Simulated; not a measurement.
# NiH (Fm-3m): converging a phonon calculation

Aim: how dense must the meshes and how high the cutoff be for the phonons of NiH (Fm-3m)?

Main program and level: unnamed code; DFT PBEsol, scalar-relativistic, plane waves, PAW; PAW set soft_1.

Most raw output is cut from this account.

### 1. The structure

Symmetry: Fm-3m, No. 225, cubic system. The conventional cell has a = 3.670 Å, b = 3.670 Å, c = 3.670 Å, α = 90.00°, β = 90.00°, γ = 90.00°. Nearest to Ni lie 6 H at 1.84 Å. Nearest to H lie 6 Ni at 1.84 Å. Farther neighbours are not listed.

### 2. Tight relaxation

Phonons need a cell at rest on their own settings, so the relaxation is repeated with tight tolerances on forces and stress on the k mesh and occupations of the first response run.

input.yaml

```yaml
crystal:
  lattice:
    - [0.0, 1.8351164305, 1.8351164305]
    - [1.8351164305, 0.0, 1.8351164305]
    - [1.8351164305, 1.8351164305, 0.0]
  atoms:
    - { symbol: Ni, position: [0.0, 0.0, 0.0] }
    - { symbol: H, position: [0.5, 0.5, 0.5] }
kpoints:
  mp_grid: { grid: [20, 20, 20] }
hamiltonian:
  xc: pbesol
  pseudopotentials: { kind: paw, paw: { folder: soft_1 }, xc_functional: pbe }
scf:
  occupations: { method: methfessel_paxton, width: 0.2 }
output:
  forces: true
  stress: true
  eigenvalues: true
relax:
  adjacent_minimum: "off"
  f_tol: 0.001
  max_steps: 60
  cell: { stress_tol: 0.01 }
```

The run is started by

```console
dft run input.yaml --threads 4 --pin off --max-ram 10240MiB --backend cpu --events-out ev --progress --plain --runs-dir out
```

Run time: 2 s. Hardware: 4 threads of AMD EPYC 9R14 (Zen 4), shared host; peak memory 0.49 GiB.

This run has no spin polarisation, although Ni can carry a moment.

Little changed from the start: no atom moved by 0.005 Å and no cell edge by 0.1 %.

This step gave:

| Property | Result |
| --- | --- |
| pressure | 0.001345 GPa |
| volume per atom | 6.179 Å³ |
| gap on the k-mesh | 0 eV |

The forces vanish by symmetry and the pressure is 0.001 GPa, within the tolerances set. The cell now holds 6.18 Å³/atom.

### 3. Response at finite wavevector

Stability and thermal properties need the whole zone. Linear response on a 4×4×4 q mesh gives force constants as far as a supercell of that size would.

input.yaml, the sections that differ from step 2:

```yaml
crystal:
  lattice:
    - [0.0, 1.8349658991, 1.8349658991]
    - [1.8349658991, 0.0, 1.8349658991]
    - [1.8349658991, 1.8349658991, 0.0]
  atoms:
    - { symbol: Ni, position: [0.0, 0.0, 0.0] }
    - { symbol: H, position: [0.5, 0.5, 0.5] }
output:
  eigenvalues: true
phonons:
  method: dfpt
  qmesh: [4, 4, 4]
  temperatures: { t_max: 1000, t_step: 50 }
  qpath:
    path:
      - [[0.0, 0.0, 0.0], [0.5, 0.0, 0.5], [0.625, 0.25, 0.625]]
      - [[0.375, 0.375, 0.75], [0.0, 0.0, 0.0], [0.5, 0.5, 0.5], [0.5, 0.25, 0.75], [0.5, 0.0, 0.5]]
    npoints: 10
# kpoints, hamiltonian, scf: as in step 2
# relax: removed
```

It took 2.9 min on 4 threads; peak memory 4 GiB.

This step gave:

```yaml
sum_rule_residual_before_enforcement: 9.96e-5 eV/Å²
lowest_frequency_on_the_path: 0 cm⁻¹
point_group: m-3m
highest_frequency_on_the_path_or_at_a_solved_wavevector: 975.1 cm⁻¹
mean_frequency: 462.2 cm⁻¹
debye_temperature_second_moment: 1006 K
logarithmic_mean_frequency: 363.4 cm⁻¹
highest_optical_mode_at_the_zone_centre_no_lo_to_term: 593.7 cm⁻¹
lowest_optical_zone_centre_mode: 593.7 cm⁻¹
lowest_mode_on_the_q_mesh_acoustic_modes_at_gamma_apart: 106.6 cm⁻¹
zero_point_energy_per_atom: 85.96 meV
heat_capacity_at_300_k: 16.50 J/(mol atoms K)
vibrational_entropy_at_300_k: 16.49 J/(mol atoms K)
edges_of_the_widest_gap_between_branches_on_path_and_mesh: 291, 593.7 cm⁻¹
```

Frequencies (cm⁻¹) solved at each irreducible wavevector; negative means imaginary. Frequencies by wavevector, by row:

| q in reciprocal lattice units | star | mode 1 | mode 2 | mode 3 | mode 4 | mode 5 | mode 6 |
| --- | --- | --- | --- | --- | --- | --- | --- |
| 0 0 0 | 1 | 0 | 0 | 0 | 593.7 | 593.7 | 593.7 |
| 0 0 0.25 | 8 | 106.6 | 106.6 | 206.3 | 657.9 | 657.9 | 795.4 |
| 0 0 -0.5 | 4 | 148.4 | 148.4 | 291 | 729.3 | 729.3 | 975.1 |
| 0 0.25 0.25 | 6 | 132.5 | 132.5 | 205.8 | 617.2 | 617.2 | 800.1 |
| 0 0.25 -0.5 | 24 | 168.3 | 189.6 | 257.1 | 676.4 | 722 | 838.7 |
| 0 0.25 -0.25 | 12 | 144.4 | 177.3 | 251.6 | 679 | 709.3 | 884.6 |
| 0 -0.5 -0.5 | 3 | 189.2 | 189.2 | 252.5 | 645.9 | 645.9 | 786.7 |
| 0.25 -0.5 -0.25 | 6 | 211.9 | 222.1 | 222.1 | 736.2 | 736.2 | 783.9 |

Interpolated from a 4×4×4 q mesh. Phonon branches along the path, in cm⁻¹:

| point | branch 1 | branch 2 | branch 3 | branch 4 | branch 5 | branch 6 |
| --- | --- | --- | --- | --- | --- | --- |
| Γ | 0 | 0 | 0 | 594 | 594 | 594 |
| halfway | 132 | 132 | 206 | 617 | 617 | 800 |
| X | 189 | 189 | 252 | 646 | 646 | 787 |
| halfway | 187 | 202 | 248 | 658 | 692 | 777 |
| U | 180 | 230 | 235 | 684 | 752 | 788 |
| jump to K | 180 | 230 | 235 | 684 | 752 | 788 |
| halfway | 119 | 140 | 225 | 643 | 688 | 838 |
| Γ | 0 | 0 | 0 | 594 | 594 | 594 |
| halfway | 107 | 107 | 206 | 658 | 658 | 795 |
| L | 148 | 148 | 291 | 729 | 729 | 975 |
| halfway | 166 | 187 | 267 | 708 | 723 | 886 |
| W | 212 | 222 | 222 | 736 | 736 | 784 |
| halfway | 198 | 201 | 245 | 679 | 716 | 771 |
| X | 189 | 189 | 252 | 646 | 646 | 787 |

Symmetry leaves 8 wavevectors to solve. The lowest mode among them, the acoustic zeros apart, lies at q = (0, 0, 0.25) and is real, 107 cm⁻¹.

### 4. Another q mesh, q mesh 2×2×2

The q mesh is changed to 2×2×2, to see how far the force constants must reach.

input.yaml: that of step 3 with these lines changed.

```diff
@@ -19,3 +19,3 @@
   method: dfpt
-  qmesh: [4, 4, 4]
+  qmesh: [2, 2, 2]
   temperatures: { t_max: 1000, t_step: 50 }
```

The job ended after 25 s (4 threads; peak memory 1.4 GiB; 89 s of CPU time).

Numbers from this step:

```
mean frequency                                        : 467.9 cm⁻¹
lowest mode on the q mesh (acoustic modes at Γ apart) : 148.4 cm⁻¹
```

Frequencies (cm⁻¹) solved at each irreducible wavevector; negative means imaginary. Frequencies by wavevector, by row:

| q in reciprocal lattice units | star | mode 1 | mode 2 | mode 3 | mode 4 | mode 5 | mode 6 |
| --- | --- | --- | --- | --- | --- | --- | --- |
| 0 0 0 | 1 | 0 | 0 | 0 | 593.7 | 593.7 | 593.7 |
| 0 0 -0.5 | 4 | 148.4 | 148.4 | 291 | 729.3 | 729.3 | 975.1 |
| 0 -0.5 -0.5 | 3 | 189.2 | 189.2 | 252.5 | 645.9 | 645.9 | 786.7 |

Interpolated from a 2×2×2 q mesh, rough between the solved points. Phonon branches along the path, in cm⁻¹:

| point | branch 1 | branch 2 | branch 3 | branch 4 | branch 5 | branch 6 |
| --- | --- | --- | --- | --- | --- | --- |
| Γ | 0 | 0 | 0 | 594 | 594 | 594 |
| halfway | 144 | 144 | 198 | 677 | 677 | 745 |
| X | 189 | 189 | 252 | 646 | 646 | 787 |
| halfway | 186 | 202 | 250 | 652 | 683 | 791 |
| U | 176 | 228 | 241 | 667 | 764 | 798 |
| jump to K | 176 | 228 | 241 | 667 | 764 | 798 |
| halfway | 118 | 161 | 223 | 658 | 729 | 820 |
| Γ | 0 | 0 | 0 | 594 | 594 | 594 |
| halfway | 111 | 111 | 210 | 664 | 664 | 806 |
| L | 148 | 148 | 291 | 729 | 729 | 975 |
| halfway | 164 | 193 | 268 | 700 | 750 | 890 |
| W | 197 | 229 | 229 | 700 | 769 | 769 |
| halfway | 193 | 203 | 247 | 674 | 696 | 791 |
| X | 189 | 189 | 252 | 646 | 646 | 787 |

The mean frequency is 467.9 cm⁻¹, +5.7 cm⁻¹ against the base run.

The highest branch reaches 975 cm⁻¹ on this path, at L. No branch goes imaginary on this path.

### 5. Another q mesh, k-mesh 21×21×21, q mesh 3×3×3

The q mesh is changed to 3×3×3, to see how far the force constants must reach; the k mesh is 21×21×21, against 20×20×20 in the base run, so that the q mesh divides it.

input.yaml: that of step 4 with these lines changed.

```diff
@@ -9,3 +9,3 @@
 kpoints:
-  mp_grid: { grid: [20, 20, 20] }
+  mp_grid: { grid: [21, 21, 21] }
 hamiltonian:
@@ -19,3 +19,3 @@
   method: dfpt
-  qmesh: [2, 2, 2]
+  qmesh: [3, 3, 3]
   temperatures: { t_max: 1000, t_step: 50 }
```

Run time: 87 s. Hardware: 4 threads; peak memory 2.6 GiB.

The mean frequency is 461.8 cm⁻¹, -0.4 cm⁻¹ against the base run, whose k mesh differs too.

### 6. Another q mesh, k-mesh 24×24×24, q mesh 6×6×6

The q mesh is changed to 6×6×6, to see how far the force constants must reach; the k mesh is 24×24×24, against 20×20×20 in the base run, so that the q mesh divides it.

input.yaml: that of step 5 with these lines changed.

```diff
@@ -9,3 +9,3 @@
 kpoints:
-  mp_grid: { grid: [21, 21, 21] }
+  mp_grid: { grid: [24, 24, 24] }
 hamiltonian:
@@ -19,3 +19,3 @@
   method: dfpt
-  qmesh: [3, 3, 3]
+  qmesh: [6, 6, 6]
   temperatures: { t_max: 1000, t_step: 50 }
```

It took 17 min on 4 threads; peak memory 6.1 GiB.

The mean frequency is 461.9 cm⁻¹, -0.3 cm⁻¹ against the base run, whose k mesh differs too.

### 7. Comparing the runs

Times are for 4 threads of AMD EPYC 9R14 (Zen 4), shared host. Results by setting:

| no. | q mesh | k-mesh | mean frequency (cm⁻¹) | lowest frequency on the path (cm⁻¹) | time | memory (GiB) |
| --- | --- | --- | --- | --- | --- | --- |
| 1 | 2×2×2 | 20×20×20 | 467.9 | 0 | 25 s | 1.4 |
| 2 | 3×3×3 | 21×21×21 | 461.8 | 0 | 87 s | 2.6 |
| 3 | 6×6×6 | 24×24×24 | 461.9 | 0 | 17 min | 6.1 |

The runs together. Table of phonon density of states by wavenumber; read off at these points; values in 1/cm⁻¹/cell:

| wavenumber (cm⁻¹) | 2×2×2, 20×20×20 | 3×3×3, 21×21×21 | 6×6×6, 24×24×24 |
| --- | --- | --- | --- |
| 5 | 0 | 1.0e-5 | 1.0e-5 |
| 35 | 2.7e-4 | 3.3e-4 | 3.8e-4 |
| 75 | 0.00159 | 0.00191 | 0.00206 |
| 105 | 0.00426 | 0.00494 | 0.00516 |
| 135 | 0.0117 | 0.0129 | 0.0131 |
| 175 | 0.0261 | 0.0255 | 0.0245 |
| 205 | 0.0146 | 0.0145 | 0.0144 |
| 235 | 0.00964 | 0.0128 | 0.0106 |
| 245 | 0.0309 | 0.0323 | 0.0299 |
| 275 | 0.00705 | 0.00596 | 0.00664 |
| 305 | 0 | 0 | 0 |
| 335 | 0 | 0 | 0 |
| 375 | 0 | 0 | 0 |
| 405 | 0 | 0 | 0 |
| 435 | 0 | 0 | 0 |
| 475 | 0 | 0 | 0 |
| 505 | 0 | 0 | 0 |
| 545 | 0 | 0 | 0 |
| 575 | 0 | 0 | 0 |
| 605 | 0.00104 | 0.00224 | 0.00338 |
| 645 | 0.00426 | 0.0128 | 0.0109 |
| 675 | 0.0264 | 0.0157 | 0.0149 |
| 685 | 0.0337 | 0.0177 | 0.0168 |
| 705 | 0.0148 | 0.0316 | 0.0290 |
| 745 | 0.0121 | 0.00273 | 0.00501 |
| 775 | 0.00635 | 0.00454 | 0.0037 |
| 795 | 0.0122 | 0.00517 | 0.00687 |
| 805 | 0.0082 | 0.00596 | 0.00777 |
| 845 | 0.00654 | 0.00659 | 0.00667 |
| 875 | 0.00438 | 0.00654 | 0.00613 |
| 905 | 0.00292 | 0.0032 | 0.00277 |
| 945 | 0.00157 | 0.00118 | 0.00114 |
| 975 | 1.5e-4 | - | 2.0e-5 |

The runs together, line C_V. The C_V by temperature; values in J/mol-atom/K:

| temperature (K) | 2×2×2, 20×20×20 | 3×3×3, 21×21×21 | 6×6×6, 24×24×24 |
| --- | --- | --- | --- |
| 0 | 0 | 0 | 0 |
| 50 | 2.10 | 2.21 | 2.24 |
| 100 | 7.00 | 7.12 | 7.12 |
| 150 | 10.0 | 10.1 | 10.1 |
| 200 | 12.4 | 12.5 | 12.5 |
| 250 | 14.5 | 14.7 | 14.7 |
| 300 | 16.4 | 16.5 | 16.5 |
| 350 | 17.9 | 18.0 | 18.0 |
| 400 | 19.1 | 19.2 | 19.2 |
| 450 | 20.0 | 20.1 | 20.1 |
| 500 | 20.8 | 20.8 | 20.8 |
| 550 | 21.4 | 21.4 | 21.4 |
| 600 | 21.9 | 21.9 | 21.9 |
| 650 | 22.3 | 22.3 | 22.3 |
| 700 | 22.6 | 22.6 | 22.6 |
| 750 | 22.9 | 22.9 | 22.9 |
| 800 | 23.1 | 23.1 | 23.1 |
| 850 | 23.3 | 23.3 | 23.3 |
| 900 | 23.5 | 23.5 | 23.5 |
| 950 | 23.6 | 23.6 | 23.6 |
| 1000 | 23.7 | 23.8 | 23.7 |

### 8. Another k mesh, k-mesh 6×6×6, q mesh 2×2×2

The k mesh is changed to 6×6×6 on a small fixed q mesh, to find the coarsest that serves.

input.yaml: that of step 6 with these lines changed.

```diff
@@ -9,3 +9,3 @@
 kpoints:
-  mp_grid: { grid: [24, 24, 24] }
+  mp_grid: { grid: [6, 6, 6] }
 hamiltonian:
@@ -19,3 +19,3 @@
   method: dfpt
-  qmesh: [6, 6, 6]
+  qmesh: [2, 2, 2]
   temperatures: { t_max: 1000, t_step: 50 }
```

Run time: 1.8 s. Hardware: 4 threads; peak memory 0.5 GiB.

The run finished; it serves as a test, and its numbers are not taken as the result.

### 9. Another k mesh, k-mesh 10×10×10, q mesh 2×2×2

The k mesh is changed to 10×10×10 on a small fixed q mesh, to find the coarsest that serves.

input.yaml: that of step 8 with these lines changed.

```diff
@@ -9,3 +9,3 @@
 kpoints:
-  mp_grid: { grid: [6, 6, 6] }
+  mp_grid: { grid: [10, 10, 10] }
 hamiltonian:
```

Elapsed: 4.3 s, on 4 threads; peak memory 0.58 GiB.

The run finished; it serves as a test, and its numbers are not taken as the result.

### 10. Another k mesh, k-mesh 16×16×16, q mesh 2×2×2

The k mesh is changed to 16×16×16 on a small fixed q mesh, to find the coarsest that serves.

input.yaml: that of step 9 with these lines changed.

```diff
@@ -9,3 +9,3 @@
 kpoints:
-  mp_grid: { grid: [10, 10, 10] }
+  mp_grid: { grid: [16, 16, 16] }
 hamiltonian:
```

Elapsed: 14 s, on 4 threads; peak memory 0.93 GiB; 48 s of CPU time.

The highest optical mode at the zone centre (no LO-TO term) is 594.1 cm⁻¹, +0.3 cm⁻¹ against the base run.

### 11. Another k mesh, q mesh 2×2×2

The k mesh is changed to 20×20×20 on a small fixed q mesh, to find the coarsest that serves.

input.yaml: that of step 10 with these lines changed.

```diff
@@ -9,3 +9,3 @@
 kpoints:
-  mp_grid: { grid: [16, 16, 16] }
+  mp_grid: { grid: [20, 20, 20] }
 hamiltonian:
```

The job ended after 25 s (4 threads; peak memory 1.4 GiB; 90 s of CPU time).

Frequencies (cm⁻¹) solved at each irreducible wavevector; negative means imaginary. Frequencies by wavevector, by row:

| q in reciprocal lattice units | star | mode 1 | mode 2 | mode 3 | mode 4 | mode 5 | mode 6 |
| --- | --- | --- | --- | --- | --- | --- | --- |
| 0 0 0 | 1 | 0 | 0 | 0 | 593.7 | 593.7 | 593.7 |
| 0 0 -0.5 | 4 | 148.4 | 148.4 | 291 | 729.3 | 729.3 | 975.1 |
| 0 -0.5 -0.5 | 3 | 189.2 | 189.2 | 252.5 | 645.9 | 645.9 | 786.7 |

The highest optical mode at the zone centre (no LO-TO term) is 593.7 cm⁻¹, +0.0 cm⁻¹ against the base run.

### 12. Another k mesh, k-mesh 30×30×30, q mesh 2×2×2

The k mesh is changed to 30×30×30 on a small fixed q mesh, to find the coarsest that serves.

input.yaml: that of step 11 with these lines changed.

```diff
@@ -9,3 +9,3 @@
 kpoints:
-  mp_grid: { grid: [20, 20, 20] }
+  mp_grid: { grid: [30, 30, 30] }
 hamiltonian:
```

The job ended after 80 s (4 threads; peak memory 3.6 GiB; 4.8 min of CPU time).

The highest optical mode at the zone centre (no LO-TO term) is 596.0 cm⁻¹, +2.2 cm⁻¹ against the base run.

### 13. Side by side

Times are for 4 threads of AMD EPYC 9R14 (Zen 4), shared host. The runs compared:

| no. | k-mesh | lowest mode on the q mesh (acoustic modes at Γ apart) (cm⁻¹) | highest frequency on the path or at a solved wavevector (cm⁻¹) | time | memory (GiB) |
| --- | --- | --- | --- | --- | --- |
| 1 | 16×16×16 | 148.8 | 981.1 | 14 s | 0.93 |
| 2 | 20×20×20 | 148.4 | 975.1 | 25 s | 1.4 |
| 3 | 30×30×30 | 148.0 | 973.2 | 80 s | 3.6 |

The runs together. The phonon density of states by wavenumber; read off at these points; values in 1/cm⁻¹/cell:

| wavenumber (cm⁻¹) | 16×16×16 | 20×20×20 | 30×30×30 |
| --- | --- | --- | --- |
| 50.0 | 6.0e-4 | 6.0e-4 | 6.1e-4 |
| 100.0 | 0.00365 | 0.00368 | 0.00371 |
| 150.0 | 0.0220 | 0.0222 | 0.0224 |
| 175.0 | 0.0261 | 0.0261 | 0.0261 |
| 200.0 | 0.0163 | 0.0161 | 0.0159 |
| 250.0 | 0.0252 | 0.0252 | 0.0251 |
| 300.0 | 6.0e-5 | 4.5e-5 | 5.0e-5 |
| 350.0 | 0 | 0 | 0 |
| 400.0 | 0 | 0 | 0 |
| 450.0 | 0 | 0 | 0 |
| 500.0 | 0 | 0 | 0 |
| 550.0 | 0 | 0 | 0 |
| 600.0 | 6.2e-4 | 6.5e-4 | 5.3e-4 |
| 650.0 | 0.00595 | 0.00623 | 0.00586 |
| 685.0 | 0.0337 | 0.0337 | 0.0345 |
| 700.0 | 0.0190 | 0.0183 | 0.0191 |
| 750.0 | 0.0118 | 0.0116 | 0.0116 |
| 800.0 | 0.01 | 0.0102 | 0.0106 |
| 850.0 | 0.00639 | 0.00653 | 0.00660 |
| 900.0 | 0.00325 | 0.00313 | 0.00311 |
| 950.0 | 0.00155 | 0.00139 | 0.00135 |

(Continued in part 2 of 2.)

[Logs are printed without paths, hosts, clocks, repeated set-up lines and the standing remarks that a program may print on its own settings, such as how far it seeks lower states.]

[Hosts, paths, dates, database ids (printed as entryN), source tags and the programs' standing remarks are cut or masked in the printed files.]
